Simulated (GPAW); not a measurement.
# MoS2: second-harmonic generation and kin

Aim: the second-order susceptibility of MoS2, which has no centre of inversion.

Method: DFT, PBE, plane-wave PAW (GPAW data sets), scalar-relativistic, independent-particle second-harmonic generation, in GPAW 26.7.0.

### Step 1. Starting point

Symmetry: R3m, No. 160, trigonal system. Conventional cell: a = 3.160 Å, b = 3.160 Å, c = 18.450 Å, α = 90.00°, β = 90.00°, γ = 120.00°. Nearest to Mo lie 6 S at 2.39 Å. S has 3 Mo at 2.39 Å nearest. Nearest to S lie 3 Mo at 2.39 Å. Farther neighbours and most contacts between anions are not listed.

Structure file:

```
Mo S
1.0
     1.58000    0.91221    6.15000
    -1.58000    0.91221    6.15000
     0.00000   -1.82443    6.15000
Mo S
1 2
Direct
  0.00000 0.00000 0.00000
  0.41700 0.41700 0.41700
  0.25000 0.25000 0.25000
```

### Step 2. Ground state

First the ground state: is it a metal or has it a gap?

This step: DFT, PBE, plane-wave PAW (GPAW data sets), scalar-relativistic, ground state (GPAW 26.7.0).

Contents of gs.py:

```python
from ase import Atoms
from ase.dft.bandgap import bandgap
from gpaw import GPAW, PW, FermiDirac

atoms = Atoms(['Mo', 'S', 'S'],
              cell=[[1.579999999983, 0.912213425310, 6.150000000000],
                    [-1.579999999983, 0.912213425310, 6.150000000000],
                    [0.000000000000, -1.824426850620, 6.150000000000]],
              scaled_positions=[[0.000000000000, 0.000000000000, 0.000000000000],
                                [0.417000000000, 0.417000000000, 0.417000000000],
                                [0.250000000000, 0.250000000000, 0.250000000000]],
              pbc=[True, True, True])
atoms.calc = GPAW(mode=PW(500), xc='PBE', kpts={'size': (8, 8, 8), 'gamma': True},
                  occupations=FermiDirac(0.05), maxiter=150, txt='gs.txt')
print('energy (eV)', atoms.get_potential_energy())
print('Fermi level (eV)', atoms.calc.get_fermi_level())
print('valence electrons', atoms.calc.get_number_of_electrons())
print('gap (eV)', bandgap(atoms.calc, output=None)[0])
print('direct gap (eV)', bandgap(atoms.calc, direct=True, output=None)[0])
atoms.calc.write('gs.gpw')
```

On the command line:

```
$ OMP_NUM_THREADS=1 python gs.py
```

Numbers of over 12 decimals in the logs are rounded to 6 here.

The log of the run:

```text
__  _  _
 | _ |_)|_||  |
 |__||  | ||/\| - 26.7.0

Versions:
  Python: 3.12.14
  ASE:    3.29.0
  Numpy:  2.5.5
  Scipy:  1.18.1
  Libxc:  7.0.0

Input parameters:
  mode=PW(ecut=500.0),
  kpts=MonkhorstPack(size=(8, 8, 8), gamma=True),
  maxiter=150,
  occupations=Occupations(name='fermi-dirac', width=0.05, fixmagmom=False),
  xc=XC(name='PBE')

Diagonalizing LCAO Hamiltonian
Converting LCAO to pw mode

       S

[...]
|         18 |        16.432 |     0.000 |
|         19 |        16.823 |     0.000 |

Gap: 1.020 eV
Transition (v -> c):
  (s=0, k=64, n=12, [0.50, 0.50, 0.50]) -> (s=0, k=8, n=13, [0.25, 0.00, -0.12])
Direct/indirect transitions are different
Direct gap: 2.001 eV
Transition at: (s=0, k=22, n=12, [0.38, 0.00, -0.38])

--- standard output ---
energy (eV) -22.047989
Fermi level (eV) 8.777572
valence electrons 26.0
gap (eV) 1.019523
direct gap (eV) 2.000639
[key lines of the parts left out:]
Converged in 10 steps
Free energy:     -22.047990
dipole moment: (-0.000000, -0.000000, -86.181323)  # |e|*Ang
```

The job ended after 2.1 min (1 thread of Arm Neoverse V1, shared host; peak memory 0.24 GiB).

This step gave:

* energy: -22.05 eV
* Fermi energy: 8.778 eV
* gap on the k-mesh: 1.020 eV
* direct gap on the mesh: 2.001 eV
* electrons: 26

There is a gap, 1.02 eV on this mesh (points off the mesh can give less).

### Step 3. Momentum matrix elements

Second-order sums need momentum matrix elements between all pairs of bands on a mesh that isn't folded by the point group.

This step: DFT, PBE, plane-wave PAW (GPAW data sets), scalar-relativistic, bands at fixed density, momentum matrix elements (GPAW 26.7.0).

Contents of nlo.py:

```python
from ase.dft.bandgap import bandgap
from gpaw import GPAW, FermiDirac
from gpaw.nlopt.matrixel import make_nlodata

calc = GPAW('gs.gpw').fixed_density(kpts={'size': (10, 10, 10), 'gamma': False}, nbands=35, convergence={'bands': 29},
                                    occupations=FermiDirac(0.001), symmetry={'point_group': False, 'time_reversal': True}, txt='nlo.txt')
print('gap (eV)', bandgap(calc, output=None)[0])
print('direct gap (eV)', bandgap(calc, direct=True, output=None)[0])
print('top band over the Fermi level (eV)', min(calc.get_eigenvalues(kpt=k)[28] for k in range(len(calc.get_ibz_k_points()))) - calc.get_fermi_level())
calc.write('nlo.gpw', mode='all')
make_nlodata('nlo.gpw', ni=1, nf=29).write('mml.npz')
```

On the command line:

```
$ OMP_NUM_THREADS=1 python nlo.py
```

The log of the run:

```text
Diagonalizing LCAO Hamiltonian
Converting LCAO to pw mode
convergence criteria:
- Maximum integral of absolute [eigenst]ate change: 4e-08 eV^2 / valence electron
maximum number of iterations: 150

SCF iterations
|iter     |      energy | eigst |  dens |
|iter:   1||             | +2.71 |       |
|iter:   2||             | +1.09 |       |
|iter:   3||             | -0.03 |       |
[...]
|iter:   8||             | -5.43 |       |
|iter:   9||             | -6.58 |       |
|iter:  10||             | -7.52c|       |
SCF steps: 10
  __  _  _
 | _ |_)|_||  |
[...]
Versions:
  Python: 3.12.14
  ASE:    3.29.0
  Numpy:  2.5.5
  Scipy:  1.18.1
  Libxc:  7.0.0

Input parameters:
  mode=PW(ecut=500.0),
  convergence={'bands': 29},
  gpts=array([35, 35, 35]),
  kpts=MonkhorstPack(size=(10, 10, 10), gamma=False),
  maxiter=150,
  nbands=35,
  occupations=Occupations(name='fermi-dirac', width=0.001, fixmagmom=False),
  parallel={},
  symmetry=Symmetry(point_group=False),
  xc=XC(name='PBE')

--- standard output ---
gap (eV) 0.976656
direct gap (eV) 1.936440
top band over the Fermi level (eV) 15.272974
At least 0.04 GB of memory is required on master.
Calculating momentum matrix elements for spin channel 0.
27.427912s |----------------------------------------| Time: 13.629s
```

The job ended after 24 min (1 thread; peak memory 0.82 GiB).

Numbers from this step:

```
direct gap on the mesh : 1.936 eV
```

### Step 4. Second-harmonic generation

χ(2) couples two photons to one and vanishes in a crystal with a centre of inversion.

This step: DFT, PBE, plane-wave PAW (GPAW data sets), scalar-relativistic, independent-particle second-harmonic generation (GPAW 26.7.0).

Contents of shg.py:

```python
import numpy as np
from gpaw.mpi import world
from gpaw.nlopt.basic import NLOData
from gpaw.nlopt.shg import get_shg

nlodata = NLOData.load('mml.npz', comm=world)
w = np.linspace(0.05, 6, 121)
for pol in ['xxy', 'xxz', 'zxx']:
    x = get_shg(nlodata, freqs=w, eta=0.05, pol=pol, eshift=0, gauge='lg', out_name=f'shg_{pol}.npy')
    np.savetxt(f'shg_{pol}.txt', np.c_[w, x[1].real * 1e12, x[1].imag * 1e12], fmt='%.5g', header='eV, Re and Im chi(2) in pm/V')
```

On the command line:

```
$ OMP_NUM_THREADS=1 python shg.py
```

The log of the run:

```text

--- standard output ---
Calculating SHG spectrum (in 1 cores).
Calculation in the lg gauge for element xxy.
At least 107.67 MB of memory is required.
131.937265s |----------------------------------------| Time: 65.998s

Calculating SHG spectrum (in 1 cores).
Calculation in the lg gauge for element xxz.
At least 107.67 MB of memory is required.
133.471370s |----------------------------------------| Time: 66.820s

Calculating SHG spectrum (in 1 cores).
Calculation in the lg gauge for element zxx.
At least 107.67 MB of memory is required.
133.357882s |----------------------------------------| Time: 66.690s
```

It took 3.3 min on 1 thread; peak memory 0.11 GiB.

Numbers from this step:

| Quantity | Value |
| --- | --- |
| largest chi(2) component at low energy | 126.5 pm/V |
| largest chi(2) at a resonance | 1155 pm/V |

Sum at mesh points, not converged in k. |χ(2)(−2ω;ω,ω)| against pump photon energy:

```
pump photon energy (eV)  xxy (pm/V)  xxz (pm/V)  zxx (pm/V)
                    0.2         133        6.48        1.15
                    0.4         155        7.15        1.30
                    0.6         210        8.65        1.56
                    0.8         369        12.4        1.66
                    1.0         777        20.2        12.2
                    1.2         710        32.7        28.7
                    1.4         724        30.1        85.4
                    1.6         318        65.6        16.5
                    1.8         863        52.4        5.80
                    2.0         596        31.1        66.0
                    2.2         617        29.4        81.7
                    2.4         984        31.0         227
                    2.6         871        20.3         146
                    2.8         654        39.6         111
                    3.0         992        24.9         151
                    3.2         722        53.2         114
                    3.4         567        41.2         198
                    3.6         240        55.4        87.3
                    3.8         304        37.3        54.6
                    4.0         162        12.1        88.8
                    4.2         139        12.8        46.9
                    4.4         242        41.5        23.2
                    4.6         105        40.1        82.4
                    4.8         101        65.4        26.4
                    5.0         143        24.0         102
                    5.2        91.5        19.4         128
                    5.4        54.1        53.5        70.6
                    5.6        61.4        19.4        78.5
                    5.8         162        84.7        64.9
                    6.0         123        39.1        40.4
```

### Step 5. Shift current

Without inversion, absorption moves charge within the cell, which gives a direct current under uniform light.

This step: DFT, PBE, plane-wave PAW (GPAW data sets), scalar-relativistic, independent-particle shift current (GPAW 26.7.0).

Contents of shift.py:

```python
import numpy as np
from gpaw.mpi import world
from gpaw.nlopt.basic import NLOData
from gpaw.nlopt.shift import get_shift

nlodata = NLOData.load('mml.npz', comm=world)
w = np.linspace(0.0, 8, 121)
for pol in ['xxy', 'xxz', 'zxx']:
    x = get_shift(nlodata, freqs=w, eta=0.2, pol=pol, eshift=0, Etol=0.01, out_name=f'shift_{pol}.npy')
    np.savetxt(f'shift_{pol}.txt', np.c_[w, x[1].real * 1e6], fmt='%.5g', header='eV, sigma in uA/V^2')
```

On the command line:

```
$ OMP_NUM_THREADS=1 python shift.py
```

The log of the run:

```text

--- standard output ---
Calculating shift current (in 1 cores).
Calculation for element xxy.
At least 107.67 MB of memory is required.
3.289819s |----------------------------------------| Time: 1.498s

Calculating shift current (in 1 cores).
Calculation for element xxz.
At least 107.67 MB of memory is required.
3.128767s |----------------------------------------| Time: 1.493s

Calculating shift current (in 1 cores).
Calculation for element zxx.
At least 107.67 MB of memory is required.
3.053665s |----------------------------------------| Time: 1.497s
```

Run time: 5.3 s. Hardware: 1 thread; peak memory 0.11 GiB.

Read-outs, printed or worked out from the files:

| Quantity | Value |
| --- | --- |
| largest shift conductivity in size | 54.78 uA/V² |

Sum at mesh points, not converged in k. Table of shift-current conductivity by photon energy; values in uA/V²:

```csv
photon energy (eV),xxy,xxz,zxx
0.00,0,0,0
0.25,-0.178,-0.0115,0.0677
0.50,-0.384,-0.0242,0.144
0.75,-0.655,-0.0396,0.238
1.00,-1.06,-0.0601,0.368
1.25,-1.80,-0.0901,0.567
1.50,-3.40,-0.138,0.909
1.75,-8.24,-0.220,1.60
2.00,-16.5,-0.366,3.17
2.25,-19.4,-0.689,7.13
2.50,-45.2,-2.67,19.6
2.75,-43.0,-7.88,22.2
3.00,-3.13,-3.42,15.5
3.25,23.1,0.587,12.8
3.50,7.05,0.950,-1.21
3.75,-11.7,5.64,-9.36
4.00,-9.63,8.85,-5.60
4.25,-10.3,-0.358,-2.84
4.50,-11.4,-1.88,0.923
4.75,-3.10,-1.05,-6.19
5.00,2.14,-5.35,-8.29
5.25,5.70,-6.54,-6.05
5.50,10.7,-4.58,-4.89
5.75,14.7,2.85,-1.07
6.00,13.8,0.783,0.633
6.25,10.3,1.29,-1.49
6.50,7.58,-0.849,-2.88
6.75,7.36,-1.19,-2.34
7.00,6.21,-1.03,-0.811
7.25,4.00,-1.39,-1.45
7.50,6.05,-1.73,-1.87
7.75,9.96,-1.45,-2.20
8.00,9.58,-1.39,-0.853
```

### Step 6. Results

- largest chi(2) component at low energy (second-harmonic generation, xxy): 126 pm/V
- largest shift conductivity in size (shift current): 54.8 uA/V²

The largest component at low energy is 126 pm/V; the highest resonance of the components run reaches 1155 pm/V on the program's fine grid, a height that hangs on mesh and broadening. Heights and fine structure depend on the k-mesh and the broadening typed. These are independent-particle sums without local fields or excitons, and a gap that is too small makes χ(2) too large. Second-order sums converge slowly in k, and this mesh is coarse, so single components can be off by a large factor.

[Machine, clock and banner lines and Python warnings are left out of the logs.]

[Logs are printed without paths, hosts, clocks, repeated set-up lines and the standing remarks that a program may print on its own settings, such as how far it seeks lower states.]

[Hosts, paths, dates, database ids (printed as entryN), source tags and the programs' standing remarks are cut or masked in the printed files.]
